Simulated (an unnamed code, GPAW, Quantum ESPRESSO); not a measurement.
# TiSi2: valence-band photoemission, part 7 of 8

What would valence photoemission of TiSi2 look like, and what sets its shape?

unnamed code, Quantum ESPRESSO 7.5 and GPAW 26.7.0; DFT, PBE, plane-wave PAW, default files, scalar-relativistic (the session's first sound run).

So far. Step 5 (The same cell in Quantum ESPRESSO): The run ends at a pressure of 2.25 GPa, with forces up to 0.20 eV/Å. Step 8 (Quantum ESPRESSO: bands): Of the bands kept, 4 cross the Fermi level on this path.

The database entry behind the starting cell is an old determination (1939), so it need not match the best structure at ambient conditions.

### Step 9. The same cell in GPAW

This step: DFT, PBE, PAW datasets of GPAW, plane waves, scalar-relativistic (GPAW 26.7.0).

GPAW, with its own PAW datasets and plane waves, is a further check on the main run's cell.

run.py

```python
import json
import numpy as np
from ase import Atoms
from ase.parallel import paropen
from gpaw import GPAW, PW, FermiDirac, Mixer, MixerDif, setup_paths

atoms = Atoms(['Ti', 'Ti', 'Si', 'Si', 'Si', 'Si'],
              cell=[[0.0, 4.118, 4.2615], [2.3865, 0.0, 4.2615], [2.3865, 4.118, 0.0]],
              scaled_positions=[[0.5, 0.5, 0.5], [0.75, 0.75, 0.75], [0.833, 0.167, 0.833], [0.167, 0.833, 0.167], [0.417, 0.083, 0.417], [0.083, 0.417, 0.083]],
              pbc=(True, True, True))
params = dict(mode=PW(420),
              xc='PBE',
              kpts={'size': (10, 10, 10), 'gamma': True},
              occupations=FermiDirac(0.05),
              nbands=-16,
              maxiter=200,
              txt='gs.txt')
atoms.calc = calc = GPAW(**params)
atoms.get_potential_energy()
ef = calc.get_fermi_level()
nk, ns = len(calc.get_ibz_k_points()), calc.get_number_of_spins()
out = dict(free=atoms.get_potential_energy(force_consistent=True), ef=ef, nel=calc.get_number_of_electrons(), cell=atoms.cell[:], frac=atoms.get_scaled_positions(wrap=False),
           eig=[[calc.get_eigenvalues(k, s) for k in range(nk)] for s in range(ns)], forces=atoms.get_forces(apply_constraint=False))
dense = calc.fixed_density(kpts={'size': (14, 14, 14), 'gamma': True}, txt='dos.txt')
out['eig_dense'] = [[dense.get_eigenvalues(k, s) for k in range(len(dense.get_ibz_k_points()))] for s in range(ns)]
dos = dense.dos(shift_fermi_level=False)
e = ef + np.arange(-30, 12, 0.05)
out['e'], out['dos'] = e - ef, dos.raw_dos(e, width=0.1)
kpts = [[0.0, 0.0, 0.0], [0.05, 0.0, 0.05], [0.1, 0.0, 0.1], [0.15, 0.0, 0.15], ..., [0.5, 0.5, 0.5]]  # list cut here
bands = calc.fixed_density(kpts=kpts, symmetry='off', txt='bands.txt', convergence={'bands': -4})
out['band_e'] = [[bands.get_eigenvalues(k, s) for k in range(len(kpts))] for s in range(ns)]
with paropen('out.json', 'w') as f:
    json.dump(out, f, default=lambda a: a.tolist())
```

Run with:

```console
$ OMP_NUM_THREADS=1 mpirun -n 2 gpaw python run.py > run.log
```

Numbers of over 12 decimals in the logs are rounded to 6 here.

What it wrote:

```text
__  _  _
 | _ |_)|_||  |
 |__||  | ||/\| - 26.7.0

units:  Angstrom and eV
cores:  2
OpenMP: True

Versions:

Paths:

Git-hashes:

OMP_NUM_THREADS: 1

Environment variables:
  GPAW_CPUPY:          False
  GPAW_DEBUG:          False
  GPAW_MPI_BACKEND:    cgpaw
  GPAW_MPI_OPTIONS:    None
  GPAW_NO_C_EXTENSION: False
  GPAW_NO_GPU_MPI:     False
  GPAW_TRACE:          False
  GPAW_USE_GPUS:       False

Input parameters:
  mode=PW(ecut=420.0),
  kpts=MonkhorstPack(size=(10, 10, 10), gamma=True),
  maxiter=200,
  nbands=-16,
  occupations=Occupations(name='fermi-dirac', width=0.05, fixmagmom=False),
  xc=XC(name='PBE')

Diagonalizing LCAO Hamiltonian
Converting LCAO to pw mode

                Ti

              Si

            Ti
           Si

         Si
       Si

Atoms  # Å, Bohr magnetons
|   | symbol |        x |        y |        z |    initial magnetic moments |
|---|--------|----------|----------|----------|-----------------------------|
| 0 |     Ti | 2.386500 | 4.118000 | 4.261500 | ( 0.0000,  0.0000,  0.0000) |
| 1 |     Ti | 3.579750 | 6.177000 | 6.392250 | ( 0.0000,  0.0000,  0.0000) |
| 2 |     Si | 2.386500 | 6.860588 | 4.261500 | ( 0.0000,  0.0000,  0.0000) |
| 3 |     Si | 2.386500 | 1.375412 | 4.261500 | ( 0.0000,  0.0000,  0.0000) |
| 4 |     Si | 1.193250 | 3.434412 | 2.130750 | ( 0.0000,  0.0000,  0.0000) |
| 5 |     Si | 1.193250 | 0.683588 | 2.130750 | ( 0.0000,  0.0000,  0.0000) |

Unit cell  # Å
| periodic |        x |        y |        z |  lengths |    angles |
|----------|----------|----------|----------|----------|-----------|
|      yes | 0.000000 | 4.118000 | 4.261500 | 5.926070 | 75.818355 |
|      yes | 2.386500 | 0.000000 | 4.261500 | 4.884236 | 53.042013 |
|      yes | 2.386500 | 4.118000 | 0.000000 | 4.759549 | 51.139632 |

Number of symmetries: 4
Symmetry operations  # r_c * U_cc + t_c -> r_c
|   | kind |            matrix            |
|---|------|------------------------------|
| 0 |  E   |  1, 0, 0,  0, 1, 0,  0, 0, 1 |
| 1 |  C2  |  0, 1,-1,  1, 0,-1,  0, 0,-1 |
| 2 |  C2  |  0,-1, 1,  0,-1, 0,  1,-1, 0 |
| 3 |  C2  | -1, 0, 0, -1, 0, 1, -1, 1, 0 |

BZ-sampling:
  Number of BZ points: 1000
  Number of IBZ points: 171

  Monkhorst-Pack size: [10, 10, 10]
  Monkhorst-Pack shift: [0.05, 0.05, 0.05]

K-points  # in reciprocal-cell coordinates
|     |                                coordinates |     weight |
|-----|--------------------------------------------|------------|
|   0 | (  0.00000000,   0.00000000,   0.00000000) | 0.00100000 |
|   1 | (  0.00000000,   0.10000000,   0.10000000) | 0.00200000 |
|   2 | (  0.00000000,   0.20000000,   0.20000000) | 0.00200000 |
|   3 | (  0.00000000,   0.30000000,   0.30000000) | 0.00200000 |
|   4 | (  0.00000000,   0.40000000,   0.40000000) | 0.00200000 |
|   5 | (  0.00000000,   0.50000000,   0.50000000) | 0.00100000 |
|   6 | (  0.10000000,  -0.40000000,   0.50000000) | 0.00200000 |
|   7 | (  0.10000000,   0.00000000,   0.10000000) | 0.00200000 |
|   8 | (  0.10000000,   0.10000000,   0.00000000) | 0.00200000 |
|   9 | (  0.10000000,   0.10000000,   0.10000000) | 0.00800000 |
| ... |                                            |            |
| 170 | (  0.50000000,   0.50000000,   0.50000000) | 0.00400000 |

Plane wave coefficients: 1658
Cutoff: 420.0 eV

Spin-components: 1 (collinear spins)
Bands:           36
Projectors:      32
Spin-degeneracy: 2
Datatype:        complex128

  Storage: CPU
  Wave functions: 159_268_032 bytes (79_634_016 per core)
  Projectors: 115_026_912 bytes (57_513_456 per core)

Parallelization:
  kpt:    2
  domain: 1
  band:   1

Density:
  Valence electrons: 40.0
  Components: 1
  Grid points: [30 30 30]
  Charge: 0.0  # |e|

Potential:
  Grid points: [30 30 30]

species:
  Ti:
    name:    Titanium
    Z:       22.0
    valence: 12
    core:    10
    charge:  0.0  # [|e|]
    file:    Ti.PBE.gz
    compensation charges:
      type: gauss
      rc: 0.38  # [Å]
      lmax: 2
    cutoffs:
      filter: 2.23  # [Å]
      core: 1.02  # [Å]
    projectors
    | kind |    occ | energy [eV] | rcut [Å] |
    |------|--------|-------------|----------|
    |   3s |  2.000 |     -62.623 |    1.270 |
    |   4s |  2.000 |      -4.466 |    1.270 |
    |   3p |  6.000 |     -38.862 |    1.058 |
    |   4p |  0.000 |      -1.466 |    1.058 |
    |   3d |  2.000 |      -4.258 |    1.058 |
    |    d |        |      22.953 |    1.058 |

    Using partial waves for Ti as LCAO basis

  Si:
    name:    Silicon
    Z:       14.0
    valence: 4
    core:    10
    charge:  0.0  # [|e|]
    file:    Si.PBE.gz
    compensation charges:
      type: gauss
      rc: 0.33  # [Å]
      lmax: 2
    cutoffs:
      filter: 1.86  # [Å]
      core: 2.06  # [Å]
    projectors
    | kind |    occ | energy [eV] | rcut [Å] |
    |------|--------|-------------|----------|
    |   3s |  2.000 |     -10.812 |    1.058 |
    |   3p |  2.000 |      -4.081 |    1.058 |
    |    s |        |      16.399 |    1.058 |
    |    p |        |      23.130 |    1.058 |
    |    d |        |       0.000 |    1.058 |

    Using partial waves for Si as LCAO basis

Reference energy: -77993.405564  # eV

eigensolver:
  PPCG
  Converge bands: occupied
  niter=2

density mixing:
  MSR1-Mixer
  Pratt-step length: 0.05
  Maximum mixing coefficient: 0.75
  Old densities: 10
  SVD Regularization: 0.005
  Good broyden scale: 1.0
  Trust region scale: 1.0
  Backstep threshold: 4.0
  History deletion threshold: 6.0
  Fourier metric: weight=20.0, sigma=0.015

occupation numbers:
  Fermi-Dirac:
    width: 0.0500  # eV

poisson solver:
  ecut: 3360.0  # eV

xc functional:
  name: PBE with 2 nearest neighbor stencil

convergence criteria:
- Maximum [total energy] change in last 3 cyles: 0.0005 eV / valence electron
- Maximum integral of absolute [dens]ity change: 0.0001 electrons / valence electron
- Maximum integral of absolute [eigenst]ate change: 4e-08 eV^2 / valence electron
maximum number of iterations: 200

SCF iterations
|iter     |      energy | eigst |  dens |
|---------|-------------|-------|-------|
|iter:   1|  -38.310755 | +0.35 |       |
|iter:   2|  -38.363185 | -2.18 | -1.21 |
|iter:   3|  -38.354089 | -1.29 | -1.23 |
|iter:   4|  -38.262063 | -1.51 | -1.53 |
|iter:   5|  -38.126927 | -2.08 | -1.57 |
|iter:   6|  -38.132087 | -3.59 | -2.13 |
|iter:   7|  -38.131036c| -4.32 | -2.63 |
|iter:   8|  -38.130686c| -4.64 | -2.91 |
|iter:   9|  -38.130691c| -6.35 | -3.65 |
|iter:  10|  -38.130691c| -7.57c| -4.26c|

Converged in 10 steps
Energy contributions relative to reference atoms: (reference = -77993.405564)

Energy contributions:
  Kinetic:          41.484667
  Coulomb:         -33.104264
  Zero:             -0.056386
  External:          0.000000
  Xc:              -46.446212
  Entropy:          -0.016990
  Spinorbit:         0.000000
  ----------------------------
  Free energy:     -38.139186
  Extrapolated:    -38.130691

dipole moment: (-5.084098, -8.772811, -9.078518)  # |e|*Ang

Fermi level: 9.790
Eigenvalues  # (at kpt = [0.000, 0.000, 0.000])
| band index |      eig [eV] | occ [0-2] |
|------------|---------------|-----------|
|          0 |       -46.451 |     2.000 |
|        ... |               |           |
|         13 |         5.934 |     2.000 |
|         14 |         5.998 |     2.000 |
|         15 |         7.149 |     2.000 |
|         16 |         7.540 |     2.000 |
|         17 |         7.836 |     2.000 |
|         18 |         8.065 |     2.000 |
|         19 |         8.281 |     2.000 |
|         20 |         8.860 |     2.000 |
|         21 |        11.822 |     0.000 |
|         22 |        12.999 |     0.000 |
|         23 |        13.095 |     0.000 |
|         24 |        13.177 |     0.000 |
|         25 |        13.220 |     0.000 |
|         26 |        13.478 |     0.000 |
|         27 |        13.526 |     0.000 |
|         28 |        13.665 |     0.000 |
|        ... |               |           |
|         35 |        20.147 |     0.000 |

No gap
No difference between direct/indirect transitions

Forces  # eV/Ang
|       x |        y |        z |
|---------|----------|----------|
| 0.00000 |  0.00000 |  0.00000 |  # Ti   0
| 0.00000 |  0.00000 |  0.00000 |  # Ti   1
| 0.00000 |  0.20767 | -0.00000 |  # Si   2
| 0.00000 | -0.20767 |  0.00000 |  # Si   3
| 0.00000 | -0.20757 |  0.00000 |  # Si   4
| 0.00000 |  0.20757 |  0.00000 |  # Si   5

  Forces:   0.737  #

Max RSS: 789.812  # MiB
```

Numbers from this step:

| Property | Result |
| --- | --- |
| free energy | -38.14 eV |
| Fermi energy | 9.790 eV |
| DOS at the Fermi level | 2.26 states/eV/cell |

Electronic bands along the path, in eV, zero at the Fermi level; # counts the bands kept:

```tsv
point	#9	#10	#11	#12	#13	#14	#15	#16
Γ	-2.25	-1.95	-1.73	-1.51	-0.93	2.03	3.21	3.31
halfway	-1.87	-1.53	-1.47	-1.32	-1.14	1.62	2.93	3.09
Y	-2.41	-2.41	-0.85	-0.85	1.27	1.27	3.29	3.29
halfway	-1.11	-1.11	-0.73	-0.73	0.97	0.97	2.64	2.64
T	-1.26	-1.26	-0.66	-0.66	0.93	0.93	2.29	2.29
halfway	-1.32	-1.32	-0.55	-0.55	0.79	0.79	2.04	2.04
Z	-1.61	-1.61	-1.03	-1.03	0.81	0.81	3.23	3.23
halfway	-1.77	-1.67	-1.64	-1.35	-1.10	1.42	3.16	3.20
Γ	-2.25	-1.95	-1.73	-1.51	-0.93	2.03	3.21	3.31
halfway	-2.12	-0.33	-0.23	0.07	0.12	1.56	1.68	2.06
Σ0	-1.38	-0.44	0.01	0.08	0.82	1.00	1.82	2.57
jump to U0	-1.38	-0.44	0.01	0.08	0.82	1.00	1.82	2.57
halfway	-1.04	-0.84	-0.59	-0.28	0.90	0.95	2.06	2.50
T	-1.26	-1.26	-0.66	-0.66	0.93	0.93	2.29	2.29
jump to Y	-2.41	-2.41	-0.85	-0.85	1.27	1.27	3.29	3.29
halfway	-1.56	-1.56	-1.18	-1.18	1.35	1.35	2.80	2.80
C0	-1.74	-1.74	-1.34	-1.34	1.40	1.40	2.14	2.14
jump to A0	-1.74	-1.74	-1.34	-1.34	1.40	1.40	2.14	2.14
halfway	-1.75	-1.75	-1.18	-1.18	1.24	1.24	1.83	1.83
Z	-1.61	-1.61	-1.03	-1.03	0.81	0.81	3.23	3.23
jump to Γ	-2.25	-1.95	-1.73	-1.51	-0.93	2.03	3.21	3.31
halfway	-1.80	-1.42	-1.22	-1.02	-0.36	1.41	2.66	2.73
L	-1.98	-1.09	-0.05	0.17	1.04	1.36	1.78	2.26
```

The DOS has structure finer than the step of the table below, so its rows give means over 0.5 eV, whole bins alone (the curve runs from -13.8 to 4.15 eV). Peaks (eV: height): -8.25: 1.83, -2.05: 4.46, -1.15: 5.78, 1.35: 3.97, 2.75: 7.92, 3.65: 5.35.

DOS against E, zero at the Fermi level; means over each step:

```tsv
E (eV)	DOS (states/eV/cell)
-13.0	1.0e-4
-12.5	0.164
-12.0	0.474
-11.5	0.697
-11.0	0.925
-10.5	1.29
-10.0	0.831
-9.5	1.16
-9.0	1.16
-8.5	1.34
-8.0	1.76
-7.5	1.24
-7.0	1.07
-6.5	1.30
-6.0	1.55
-5.5	1.22
-5.0	1.82
-4.5	1.98
-4.0	2.07
-3.5	2.34
-3.0	2.62
-2.5	3.24
-2.0	3.98
-1.5	4.76
-1.0	4.83
-0.5	2.95
0.0	2.14
0.5	1.59
1.0	3.32
1.5	2.68
2.0	2.31
2.5	5.68
3.0	6.76
3.5	4.50
```

### Step 10. Cross-check between programs

Each program ran the same cell and functional with its own potentials and basis. Levels are from each run's zero of energy.

```tsv
quantity	unnamed code	QE	GPAW
```

(Continued in part 8 of 8.)

[Logs are printed without paths, hosts, clocks, repeated set-up lines and the standing remarks that a program may print on its own settings, such as how far it seeks lower states.]

[Hosts, paths, dates, database ids (printed as entryN), source tags and the programs' standing remarks are cut or masked in the printed files.]

[Maps of the electrostatic potential energy from the unnamed code leave out the sawtooth potential of an applied field or a dipole correction, so their vacuum need not be flat; work functions include it.]

[Peak lists hold at most the 14 tallest peaks of each spectrum; further lines can be left out.]
